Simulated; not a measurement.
**V_Al-Bi_N (−1) in a 54-atom cell of AlN (F-43m)**

One charge state (−1) of a complex in AlN (F-43m), run in a cell of 54 host atoms with 1 site emptied and Bi put on another atom's site.

Calculated with an electronic-structure code; plane-wave PAW DFT, r2SCAN; relaxation and single points of a defect supercell at fixed charge in a uniform background.

### Step 1. Starting point

The cell holds 53 atoms: 26 Al, 26 N and 1 Bi. Cell: a = 9.269 Å, b = 9.269 Å, c = 9.269 Å, α = 60.0°, β = 60.0°, γ = 60.0°. It derives from AlN (space group F-43m). Nearest the centre at fractional (0.375, 0.542, 0.708): Bi30 at 0.95 Å, Al29 at 2.38 Å, N34 at 2.38 Å, Al46 at 2.38 Å, Al25 at 2.38 Å, N18 at 2.38 Å, N35 at 2.38 Å, N28 at 3.23 Å. The cell carries charge −1.

As a file:

```xyz
53
Lattice="0.0000 6.5542 6.5542 6.5542 0.0000 6.5542 6.5542 6.5542 0.0000" Properties=species:S:1:pos:R:3 pbc="T T T"
Al    0.0000    0.0000    0.0000
N     1.0924    1.0924    1.0924
Al    2.1847    2.1847    0.0000
N     3.2771    3.2771    1.0924
Al    4.3695    4.3695    0.0000
N     5.4618    5.4618    1.0924
Al    2.1847    0.0000    2.1847
N     3.2771    1.0924    3.2771
Al    4.3695    2.1847    2.1847
N     5.4618    3.2771    3.2771
Al    6.5542    4.3695    2.1847
N     7.6466    5.4618    3.2771
Al    4.3695    0.0000    4.3695
N     5.4618    1.0924    5.4618
Al    6.5542    2.1847    4.3695
N     7.6466    3.2771    5.4618
Al    8.7389    4.3695    4.3695
N     9.8313    5.4618    5.4618
Al    0.0000    2.1847    2.1847
N     1.0924    3.2771    3.2771
Al    2.1847    4.3695    2.1847
N     3.2771    5.4618    3.2771
Al    4.3695    6.5542    2.1847
N     5.4618    7.6466    3.2771
Al    2.1847    2.1847    4.3695
N     3.2771    3.2771    5.4618
Al    4.3695    4.3695    4.3695
N     5.4618    5.4618    5.4618
Al    6.5542    6.5542    4.3695
Bi    7.6466    7.6466    5.4618
Al    4.3695    2.1847    6.5542
N     5.4618    3.2771    7.6466
Al    6.5542    4.3695    6.5542
N     7.6466    5.4618    7.6466
N     9.8313    7.6466    7.6466
Al    0.0000    4.3695    4.3695
N     1.0924    5.4618    5.4618
Al    2.1847    6.5542    4.3695
N     3.2771    7.6466    5.4618
Al    4.3695    8.7389    4.3695
N     5.4618    9.8313    5.4618
Al    2.1847    4.3695    6.5542
N     3.2771    5.4618    7.6466
Al    4.3695    6.5542    6.5542
N     5.4618    7.6466    7.6466
Al    6.5542    8.7389    6.5542
N     7.6466    9.8313    7.6466
Al    4.3695    4.3695    8.7389
N     5.4618    5.4618    9.8313
Al    6.5542    6.5542    8.7389
N     7.6466    7.6466    9.8313
Al    8.7389    8.7389    8.7389
N     9.8313    9.8313    9.8313
```

The host's dielectric constants go in as inputs: 4.64 for the electrons alone, 8.51 with the ions, computed on the host (DFPT, PBEsol, on the r2SCAN cell), and a cell off the functional's own equilibrium shifts the ionic part.

The cell's shortest repeat is 9.3 Å.

Spin is on, and the cell's moment is fixed at 2 μB.

### Step 2. Geometry, r2SCAN

Each atom starts 0.05 Å or so off its site in a random direction: a symmetric start keeps its symmetry, and would miss off-centre moves and Jahn–Teller distortions. Forces are taken at one point at (¼, ¼, ¼). The cell holds 1 electron more than the neutral one, with a uniform background that keeps it neutral on the whole. The moment is locked at 2 μB to get this spin state; other moments, where tried, are runs of their own.

Contents of qm1_M2.relax/input.yaml:

```yaml
crystal:
  lattice:
    - [0.0, 2.18472995, 2.18472995]
    - [2.18472995, 0.0, 2.18472995]
    - [2.18472995, 2.18472995, 0.0]
  atoms:
    - { symbol: Al, position: [0.0, 0.0, 0.0] }
    - { symbol: "N", position: [0.25, 0.25, 0.25] }
  supercell: [3, 3, 3]
  defects: [{ vacancy: 34 }, { substitution: { at: 29, symbol: Bi } }]
total_charge: -1
basis:
  ecutwfc: 500
  xc_grid: 2
hamiltonian:
  xc: r2scan
  pseudopotentials: { kind: paw, paw: { folder: soft_1 } }
kpoints:
  mp_grid: { grid: [1, 1, 1], shift: [0.25, 0.25, 0.25] }
magnetization:
  spin_polarized: true
  initial_magnetization: 2
  spin_locking: { lock_magnetization: hard }
scf:
  occupations: { method: fixed }
  max_iter: 80
output:
  forces: true
  charged_corrections:
    epsilon: 4.64
    static_epsilon: 8.51
    defect_position: [0.375, 0.541667, 0.708333]
relax:
  f_tol: 0.02
  max_steps: 80
  random_displacement: { amplitude: 0.05, seed: 6373 }
checkpoint:
  write: "../qm1_M2.relax.run"
  compress: false
  write_wavefunctions: true
  write_every: 100000
```

Command:

```bash
> dft run input.yaml --threads 4 --pin off --max-ram 7536MiB --backend cpu --events-out ev --progress --plain --runs-dir out
```

Numbers of over 12 decimals in the logs are rounded to 6 here.

The program printed:

```text
[... repeated set-up lines and file paths are left out, and long positions are rounded to six places ...]
Warning: This run holds its total moment fixed (magnetization.spin_locking.lock_magnetization: hard) and mixes its density by anderson or broyden (scf.mixing.algorithm, typed or taken by auto). [...]
Engine: dft, aarch64-unknown-linux-gnu
Pseudopotentials: kind: paw
Pseudopotential: Al, paw, valence charge 3, recommended cutoff 500 eV (meta_gga), soft_1/Al.paw
Pseudopotential: N, paw, valence charge 5, recommended cutoff 500 eV (meta_gga), soft_1/N.paw
Pseudopotential: Bi, paw, valence charge 15, recommended cutoff 500 eV (meta_gga), soft_1/Bi.paw
Functional definition: r2SCAN
  parameter k0 = 0.174
  parameter k1 = 0.065
  parameter a1 = 4.9479
  exchange = r2scan_x(k0 = k0, k1 = k1, a1 = a1)
  correlation = r2scan_c
Crystal: 53 atoms, lattice volume = 563.102 Å³
Basis set: ecut = 500 eV, 14331 PW (Γ), exchange–correlation on 144×144×144 points (8 copies of the dense FFT grid, shifted against one another)
Bands: 166, of which v1, the nominal top of the filled ones, is band 112 counted from 1 (111 counted from 0)
Symmetry: 1 space group operations
k-points: 1
Non-local potential: Al, projectors of the file, l = 0: 2, l = 1: 2, l = 2: 1
Non-local potential: N, projectors of the file, l = 0: 2, l = 1: 2, l = 2: 1
Non-local potential: Bi, projectors of the file, l = 0: 2, l = 1: 2, l = 2: 2, l = 3: 1
PAW form: soft (Blöchl's): semilocal exchange-correlation on the pseudo side does not see the compensation charge
PAW frozen core: Al, regenerated for the run's functional (the file was generated under x = pbe(κ = 0.804, μ = 0.219515), c = pbe(β = 0.066725))
PAW frozen core: N, regenerated for the run's functional (the file was generated under x = pbe(κ = 0.804, μ = 0.219515), c = pbe(β = 0.066725))
PAW frozen core: Bi, regenerated for the run's functional (the file was generated under x = pbe(κ = 0.804, μ = 0.219515), c = pbe(β = 0.066725))
PAW one-centre angular grid: Al, 302 points (default); XC on 160 Gauss nodes
PAW one-centre angular grid: N, 302 points (default); XC on 160 Gauss nodes
PAW one-centre angular grid: Bi, 590 points (default); XC on 160 Gauss nodes
Initial density: superposition of atomic densities (chi_scale 0.1, normalization cell, long waves kept (reshape's long-wave potential 0.24 eV rms))
Starting moments: Σ|m| = 2 μB on 53 of 53 sites
Initial wavefunctions: pseudopotential atomic-orbital guess
Functional: x = r2scan, c = r2scan; τ floored in thin density (d = 2e-4 eV/Å³)
SCF iter   1: F=—  HF=-36536.672443 eV  |F-HF|=—  |Δ(HF+E_count)|=         —  Δρ=6.42e-2 (↑6.37e-2 ↓6.42e-2)  dr2=1.11e2  dr2_τ=3.41e0  dr2_m=4.76e-1  M=2.000 μB ∫|m|=2.021 μB  β_m=1.20  ethr=3.10e-3  ⟨swp⟩=5.0  Hψ=1084  notcnv=0  defer=98
preconditioner: auto → Resta (q_TF=auto, 2.340 Å⁻¹)  ε∞=3.3  [insulator: Δε(μ)=0.251 eV  Ē_g=14.953 eV  n_scr=112 (ndim 8)  ℏωp=22.9 eV  f_vac=0.000  ε∞_Penn≈3.3]
spin=Collinear: Resta preconditioning applied to the charge; magnetization (m = ρ↑ − ρ↓) channel mixes plain (no charge-response kernel on spin).
SCF iter   2: F=—  HF=-36516.688383 eV  |F-HF|=—  |Δ(HF+E_count)|=    2.00e1  Δρ=3.40e-2 (↑3.40e-2 ↓3.40e-2)  dr2=3.18e1  dr2_τ=2.51e-1  dr2_m=2.50e-2  M=2.000 μB ∫|m|=2.200 μB  β_m=1.20  ethr=3.10e-3  ⟨swp⟩=3.0  Hψ=573  notcnv=0  defer=103  κ⁻¹=1.0e0(r=1)
SCF iter   3: F=—  HF=-36513.527522 eV  |F-HF|=—  |Δ(HF+E_count)|=    3.16e0  Δρ=1.78e-2 (↑1.78e-2 ↓1.75e-2)  dr2=4.73e0  dr2_τ=4.82e-2  dr2_m=1.09e-2  M=2.000 μB ∫|m|=2.289 μB  β_m=1.20  ethr=3.10e-3  ⟨swp⟩=3.0  Hψ=520  notcnv=0  defer=102  κ⁻¹=7.0e-2(r=2)
SCF iter   4: F=—  HF=-36514.019132 eV  |F-HF|=—  |Δ(HF+E_count)|=   4.92e-1  Δρ=1.18e-2 (↑1.13e-2 ↓1.18e-2)  dr2=1.65e0  dr2_τ=2.21e-2  dr2_m=1.40e-2  M=2.000 μB ∫|m|=2.284 μB  β_m=1.20  ethr=2.11e-3  ⟨swp⟩=2.0  Hψ=299  notcnv=0  defer=103  κ⁻¹=1.1e-2(r=3)
SCF iter   5: F=—  HF=-36514.141081 eV  |F-HF|=—  |Δ(HF+E_count)|=   1.22e-1  Δρ=5.91e-3 (↑4.17e-3 ↓5.91e-3)  dr2=5.46e-1  dr2_τ=3.77e-3  dr2_m=1.31e-2  M=2.000 μB ∫|m|=2.260 μB  β_m=1.20  ethr=7.35e-4  ⟨swp⟩=2.0  Hψ=408  notcnv=0  defer=103  κ⁻¹=1.0e-3(r=4)
SCF iter   6: F=—  HF=-36514.114122 eV  |F-HF|=—  |Δ(HF+E_count)|=   2.70e-2  Δρ=6.68e-3 (↑3.05e-3 ↓6.68e-3)  dr2=3.19e-1  dr2_τ=1.22e-2  dr2_m=7.47e-2  M=2.000 μB ∫|m|=2.260 μB  β_m=1.20  ethr=2.44e-4  ⟨swp⟩=2.0  Hψ=460  notcnv=0  defer=104  κ⁻¹=9.2e-4(r=5)
SCF iter   7: F=—  HF=-36514.187901 eV  |F-HF|=—  |Δ(HF+E_count)|=   7.38e-2  Δρ=6.22e-3 (↑1.58e-3 ↓6.22e-3)  dr2=3.63e-1  dr2_τ=6.06e-3  dr2_m=4.98e-2  M=2.000 μB ∫|m|=2.260 μB  β_m=1.20  ethr=1.43e-4  ⟨swp⟩=2.0  Hψ=464  notcnv=0  defer=104  κ⁻¹=8.2e-4(r=6)
SCF iter   8: F=—  HF=-36514.187630 eV  |F-HF|=—  |Δ(HF+E_count)|=   2.70e-4  Δρ=4.34e-3 (↑1.22e-3 ↓4.34e-3)  dr2=1.93e-1  dr2_τ=2.67e-3  dr2_m=2.27e-2  M=2.000 μB ∫|m|=2.254 μB  β_m=1.20  ethr=1.43e-4  ⟨swp⟩=2.0  Hψ=404  notcnv=0  defer=100  κ⁻¹=7.1e-5(r=7)
SCF iter   9: F=—  HF=-36514.182902 eV  |F-HF|=—  |Δ(HF+E_count)|=   4.73e-3  Δρ=1.63e-3 (↑8.21e-4 ↓1.63e-3)  dr2=2.76e-2  dr2_τ=6.39e-4  dr2_m=3.33e-3  M=2.000 μB ∫|m|=2.254 μB  β_m=1.20  ethr=8.61e-5  ⟨swp⟩=2.0  Hψ=462  notcnv=0  defer=104  κ⁻¹=3.7e-5(r=8)
SCF iter  10: F=—  HF=-36514.185378 eV  |F-HF|=—  |Δ(HF+E_count)|=   2.48e-3  Δρ=1.00e-3 (↑4.79e-4 ↓1.00e-3)  dr2=9.89e-3  dr2_τ=1.68e-4  dr2_m=1.17e-3  M=2.000 μB ∫|m|=2.255 μB  β_m=1.20  ethr=1.23e-5  ⟨swp⟩=2.0  Hψ=466  notcnv=0  defer=104  κ⁻¹=7.6e-5(r=8)
SCF iter  11: F=—  HF=-36514.185805 eV  |F-HF|=—  |Δ(HF+E_count)|=   4.27e-4  Δρ=3.65e-4 (↑3.01e-4 ↓3.65e-4)  dr2=1.79e-3  dr2_τ=2.13e-5  dr2_m=6.01e-5  M=2.000 μB ∫|m|=2.255 μB  β_m=1.20  ethr=4.42e-6  ⟨swp⟩=3.0  Hψ=427  notcnv=0  defer=104  κ⁻¹=1.8e-4(r=8)
SCF iter  12: F=—  HF=-36514.186068 eV  |F-HF|=—  |Δ(HF+E_count)|=   2.63e-4  Δρ=1.75e-4 (↑1.53e-4 ↓1.75e-4)  dr2=3.73e-4  dr2_τ=5.63e-6  dr2_m=1.19e-5  M=2.000 μB ∫|m|=2.256 μB  β_m=1.20  ethr=7.99e-7  ⟨swp⟩=2.0  Hψ=408  notcnv=0  defer=104  κ⁻¹=1.4e-4(r=8)
SCF iter  13: F=—  HF=-36514.186163 eV  |F-HF|=—  |Δ(HF+E_count)|=   9.49e-5  Δρ=9.55e-5 (↑6.26e-5 ↓9.55e-5)  dr2=1.20e-4  dr2_τ=1.41e-6  dr2_m=7.32e-6  M=2.000 μB ∫|m|=2.255 μB  β_m=1.20  ethr=1.67e-7  ⟨swp⟩=2.0  Hψ=410  notcnv=0  defer=104  κ⁻¹=1.7e-5(r=8)
SCF iter  14: F=—  HF=-36514.186180 eV  |F-HF|=—  |Δ(HF+E_count)|=   1.70e-5  Δρ=2.26e-5 (↑2.17e-5 ↓2.26e-5)  dr2=9.63e-6  dr2_τ=8.56e-8  dr2_m=3.19e-7  M=2.000 μB ∫|m|=2.254 μB  β_m=1.20  ethr=4.46e-9  ⟨swp⟩=2.5  Hψ=968  notcnv=0  κ⁻¹=5.0e-5(r=8)
[...]
SCF iter   2: F=—  HF=-36531.680430 eV  |F-HF|=—  |Δ(HF+E_count)|=   6.03e-4  Δρ=9.46e-5 (↑9.37e-5 ↓9.46e-5)  dr2=1.95e-4  dr2_τ=9.02e-7  dr2_m=4.32e-7  M=2.000 μB ∫|m|=2.264 μB  β_m=1.20  ethr=1.69e-7  ⟨swp⟩=2.0  Hψ=574  notcnv=0  defer=104  κ⁻¹=1.0e0(r=1)
SCF iter   3: F=—  HF=-36531.680407 eV  |F-HF|=—  |Δ(HF+E_count)|=   2.31e-5  Δρ=5.83e-5 (↑5.83e-5 ↓5.73e-5)  dr2=7.05e-5  dr2_τ=3.29e-7  dr2_m=8.97e-8  M=2.000 μB ∫|m|=2.265 μB  β_m=1.20  ethr=8.71e-8  ⟨swp⟩=2.0  Hψ=320  notcnv=0  defer=96  κ⁻¹=7.2e-2(r=2)
SCF iter   4: F=—  HF=-36531.680168 eV  |F-HF|=—  |Δ(HF+E_count)|=   2.38e-4  Δρ=2.19e-5 (↑2.10e-5 ↓2.19e-5)  dr2=9.36e-6  dr2_τ=6.97e-8  dr2_m=5.34e-8  M=2.000 μB ∫|m|=2.265 μB  β_m=1.20  ethr=3.15e-8  ⟨swp⟩=2.0  Hψ=400  notcnv=0  defer=96  κ⁻¹=6.5e-3(r=3)
SCF iter   5: F=—  HF=-36531.680169 eV  |F-HF|=—  |Δ(HF+E_count)|=   8.01e-7  Δρ=9.11e-6 (↑8.39e-6 ↓9.11e-6)  dr2=1.38e-6  dr2_τ=8.66e-9  dr2_m=2.95e-8  M=2.000 μB ∫|m|=2.265 μB  β_m=1.20  ethr=4.18e-9  ⟨swp⟩=2.0  Hψ=398  notcnv=0  defer=96  κ⁻¹=1.6e-3(r=4)
SCF iter   6: F=—  HF=-36531.680170 eV  |F-HF|=—  |Δ(HF+E_count)|=   2.48e-7  Δρ=5.02e-6 (↑4.84e-6 ↓5.02e-6)  dr2=4.39e-7  dr2_τ=3.03e-9  dr2_m=4.11e-9  M=2.000 μB ∫|m|=2.265 μB  β_m=1.20  ethr=6.18e-10  ⟨swp⟩=2.0  Hψ=398  notcnv=0  defer=96  κ⁻¹=4.1e-4(r=5)
SCF iter   7: F=—  HF=-36531.680170 eV  |F-HF|=—  |Δ(HF+E_count)|=   9.17e-8  Δρ=1.76e-6 (↑1.76e-6 ↓1.76e-6)  dr2=4.56e-8  dr2_τ=5.37e-10  dr2_m=1.25e-9  M=2.000 μB ∫|m|=2.265 μB  β_m=1.20  ethr=4.46e-11  ⟨swp⟩=2.0  Hψ=964  notcnv=0  κ⁻¹=4.0e-5(r=6)
SCF iter   8: F=-36531.680170 eV  HF=-36531.680170 eV  |F-HF|=5.57e-9  |Δ(HF+E_count)|=   2.33e-8  Δρ=8.64e-7 (↑8.50e-7 ↓8.64e-7)  dr2=1.14e-8  dr2_τ=1.09e-10  dr2_m=1.02e-10  M=2.000 μB ∫|m|=2.265 μB  ethr=2.04e-11  ⟨swp⟩=3.0  Hψ=788  notcnv=0
SCF 10 converged in 8 iterations: F = -36531.680170 eV  dr2 = 1.14e-8
relax step  10: F+E_penalty+E_count = -36531.68016966 eV  Δ(F+E_penalty+E_count) = -8.314e-4 eV  max|allowed force component| = 8.035e-3 eV/Å  Δτ_max = 0.0066 Å  (8 SCF iters, accepted)
NSCF: frozen V_eff on 1 k-points
the band table was solved once a step of the walk had ended and its energy, with any forces and stress, was formed, with the checks that follow a solve (1899 applications of the Hamiltonian). They found nothing against the state; [...]
iter 1 solved again at ethr=5.08e-12 eV; its pass at ethr=3.10e-3 eV (dr2=1.14e-8 eV) is discarded
SCF iter   1: F=—  HF=-36531.680170 eV  |F-HF|=—  |Δ(HF+E_count)|=         —  Δρ=8.64e-7 (↑8.50e-7 ↓8.64e-7)  dr2=1.14e-8  dr2_τ=1.09e-10  dr2_m=1.02e-10  M=2.000 μB ∫|m|=2.265 μB  β_m=1.20  ethr=5.08e-12  ⟨swp⟩=1.0  Hψ=922  notcnv=0
SCF iter   2: F=-36531.680170 eV  HF=-36531.680170 eV  |F-HF|=3.94e-9  |Δ(HF+E_count)|=   3.19e-9  Δρ=6.28e-7 (↑6.25e-7 ↓6.28e-7)  dr2=6.19e-9  dr2_τ=5.15e-11  dr2_m=9.27e-12  M=2.000 μB ∫|m|=2.265 μB  ethr=5.08e-12  ⟨swp⟩=2.0  Hψ=564  notcnv=0
SCF 11 converged in 2 iterations: F = -36531.680170 eV  dr2 = 6.19e-9
NSCF: frozen V_eff on 1 k-points
the band table was solved once a step of the walk had ended and its energy, with any forces and stress, was formed, with the checks that follow a solve (1279 applications of the Hamiltonian). They found nothing against the state; [...]
SCF converged after 2 iterations
Stability not checked: this state was not tested for a lower state beside it, because the mixer in use, unlike msr1, does not test its closes by its own steps (another_mixer; see scf.mixing.algorithm and scf.lower_state_search)
Magnetization: 2.0000 μB (113.0000 up, 111.0000 down)
Absolute magnetization: 2.2740 μB (∫|ρ↑−ρ↓|, with the PAW one-centre terms)
Spin contamination: 0.0160 ħ² per cell (⟨S²⟩ above its minimum at these occupations)
Per-site moments (μB) at R_I (Å): [(0.000116816, 0.779240), (-0.000218644, 0.780085), (-4.222635995442728e-5, 0.777645), [... 50 left out ...]
Free energy (F): -36531.680170 eV
Harris-Foulkes:  -36531.680170 eV  (|F-HF|=3.94e-9)
Internal energy: -36531.680170 eV  (E = F + TS)
E sigma→0 (E₀):  -36531.680170 eV
Fermi energy:    9.958238 (↑ 9.893745, ↓ 9.958238) eV
--- Per-component energies (eV) ---
  E_band       = 269.587191
  E_kinetic    = 4398.044155
  E_local      = -6871.680369  (includes V_loc(G=0)·N_el)
  E_nonlocal   = 1549.604123
  E_hartree    = 2598.437841
  E_xc         = -2658.221543
  E_vxc        = -3225.429445  (∫ρ·V_xc dr)
  E_paw        = -26424.402028  (= ΣΔE_a)
  E_vpaw       = -951.295577  (= ΣTr[D̂ρ^β])
  E_aug_tail   = -0.000009  (compensation charges beyond the density's cutoff)
  E_vtau       = 173.468546  (kinetic-family band-sum trace: ∫τ·v_τ [+ j·A + Jᵃ·Aᵃ] dr)
  E_ewald      = -9122.006205
  E_core_change = -1.456134  (= ΣΔE_core)
  E_smearing   = -0.000000  (= −TS)
  E_closure    = -0.000000  (closes the sum)
  E_deformation_potential = -17.474704  (in the stress; not in F)
  Σ components = -36531.680170   (vs F -36531.680170, Δ=0.00e0)
--- Forces (eV/Å), atoms counted from 1 ---
  atom   1  Al    -0.00151105     0.00165076     0.00116903
  atom   2  N      0.00153685    -0.00025866     0.00124279
  [... 10 atoms left out ...]
  atom  13  Al     0.00000084    -0.00027504    -0.00042384
  [... 4 atoms left out ...]
  atom  18  N      0.00613140    -0.00587706    -0.00022469
  [... 6 atoms left out ...]
  atom  25  Al     0.00020130     0.00652006    -0.00775676
  [... 3 atoms left out ...]
  atom  29  Al    -0.00297867    -0.00033281    -0.00546695
  atom  30  Bi     0.00093866     0.00020054     0.00261058
  atom  31  Al    -0.00445385     0.00259773     0.00421312
  [... 2 atoms left out ...]
  atom  34  N     -0.00221076    -0.00728712     0.00480825
  atom  35  N      0.00664705    -0.00274998     0.00255066
  [... 10 atoms left out ...]
  atom  46  Al    -0.00270834     0.00503391     0.00014284
  [... 5 atoms left out ...]
  atom  52  Al     0.00203119     0.00151867    -0.00473845
  [... 1 atom left out ...]
  max |Σ_I F_I| component: 1.58e-2 eV/Å
--- Charged-cell corrections in eV (Makov–Payne, q = -1.000 e, ε = 8.510) ---
  F (periodic)     = -36531.680170  (uncorrected; the corrections below are reported, never added to it)
  E_corr1          = +0.295917  (monopole, q²α_M/2εL)
  F Makov-Payne    = -36531.384253  (F + E_corr1; no measured alignment; for a localised charge, not one spread in a band: unchecked)
  no potential alignment in this run, which stands beside a crystal: run the host's input off dft write-host-input, and read the two finished runs by dft place-levels (neither reads a slab, a wire or a sheet, whose cell leaves a vacuum)
--- Band table (eV) ---
  k-point 0 ↑: bands = ["-13.6241", "-13.5642", "-13.4515", "-13.4435", [... 158 left out ...] "18.6425", "18.6542", "18.8718", "18.9403"]
  k-point 0 ↓: bands = ["-13.4767", "-13.4124", "-13.3737", "-13.3113", [... 158 left out ...] "18.6754", "18.7363", "18.9394", "18.9634"]
--- Relaxed structure (10 steps of the walk, 10 accepted, 0 SCFs on fresh bases) ---
  F+E_penalty+E_count = -36531.68016966 eV   max|allowed force component| = 8.035e-3 eV/Å
  atoms:
    - { symbol: Al, position: [0.002738, -0.005638, 0.001407] }
    - { symbol: N, position: [0.085002, 0.078822, 0.085493] }
    [... 10 atoms left out ...]
    - { symbol: Al, position: [-0.000810, 0.663378, 0.004651] }
    [... 4 atoms left out ...]
    - { symbol: N, position: [0.052057, 0.756379, 0.765024] }
    [... 6 atoms left out ...]
    - { symbol: Al, position: [0.329251, 0.329699, 0.016495] }
    [... 3 atoms left out ...]
    - { symbol: Al, position: [0.323152, 0.333286, 0.655971] }
    - { symbol: Bi, position: [0.360843, 0.572141, 0.693840] }
    - { symbol: Al, position: [0.337034, 0.666586, -0.000338] }
    [... 2 atoms left out ...]
    - { symbol: N, position: [0.432180, 0.756419, 0.384946] }
    - { symbol: N, position: [0.429623, 0.764409, 0.762381] }
    [... 10 atoms left out ...]
    - { symbol: Al, position: [0.683626, 0.329630, 0.662105] }
    [... 5 atoms left out ...]
    - { symbol: Al, position: [0.666869, 0.666588, 0.669827] }
    [... 1 atom left out ...]
```

The job ended after 3.1 min (4 threads of Arm Neoverse V1, shared host; peak memory 1.9 GiB; 12 min of CPU time).

Relaxation path:

| step | energy less that of the first step (eV) | largest force component (eV/Å) |
| --- | --- | --- |
| 1 | 0.0000 | 14.5494 |
| 2 | -10.6440 | 6.5276 |
| 3 | -14.3110 | 4.2883 |
| 4 | -16.1553 | 2.5343 |
| 5 | -16.9407 | 1.0978 |
| 6 | -17.3265 | 0.3999 |
| 7 | -17.3984 | 0.8284 |
| 8 | -17.4872 | 0.2006 |
| 9 | -17.4932 | 0.0474 |
| 10 | -17.4940 | 0.0080 |

The atoms that moved most (Å, from the sites as typed, ahead of the random displacement, the mean shift of all atoms taken out):

| atom | dx | dy | dz | length |
| --- | --- | --- | --- | --- |
| Bi30 | 0.650 | -0.738 | 0.649 | 1.178 |
| N35 | 0.174 | 0.162 | 0.175 | 0.295 |
| N18 | 0.139 | -0.111 | -0.168 | 0.244 |
| N34 | -0.167 | -0.111 | 0.139 | 0.244 |
| Al29 | -0.072 | -0.141 | -0.072 | 0.174 |
| Al25 | 0.083 | 0.077 | -0.055 | 0.126 |
| Al46 | -0.055 | 0.077 | 0.082 | 0.126 |
| N12 | -0.016 | -0.032 | -0.098 | 0.104 |

The largest force component ends at 0.0080 eV/Å, within the tolerance of 0.02 eV/Å. The energy fell by 17.49 eV, counted from the randomly displaced start.

The atoms nearest to the centre after the run:

| atom | distance (Å) |
| --- | --- |
| Bi30 | 0.240 |
| Al25 | 2.492 |
| Al46 | 2.495 |
| Al29 | 2.509 |
| N18 | 2.591 |
| N34 | 2.594 |
| N35 | 2.665 |
| Al17 | 3.228 |
| Al33 | 3.230 |
| Al31 | 3.244 |
| Al52 | 3.247 |
| Al13 | 3.248 |
| Al50 | 3.253 |
| N8 | 3.283 |
| N45 | 3.286 |
| N26 | 3.287 |

[end of part 1 of 2]

[Logs are printed without paths, hosts, clocks, repeated set-up lines and the standing remarks that a program may print on its own settings, such as how far it seeks lower states.]

[Hosts, paths, dates, database ids (printed as entryN), source tags and the programs' standing remarks are cut or masked in the printed files.]

[A defect's name tells the site on which it was built; relaxed atoms can leave that site.]

[For some hosts the program warned that the k-mesh of the response run may be too coarse for force constants and the static dielectric constant; such warnings are not shown here.]
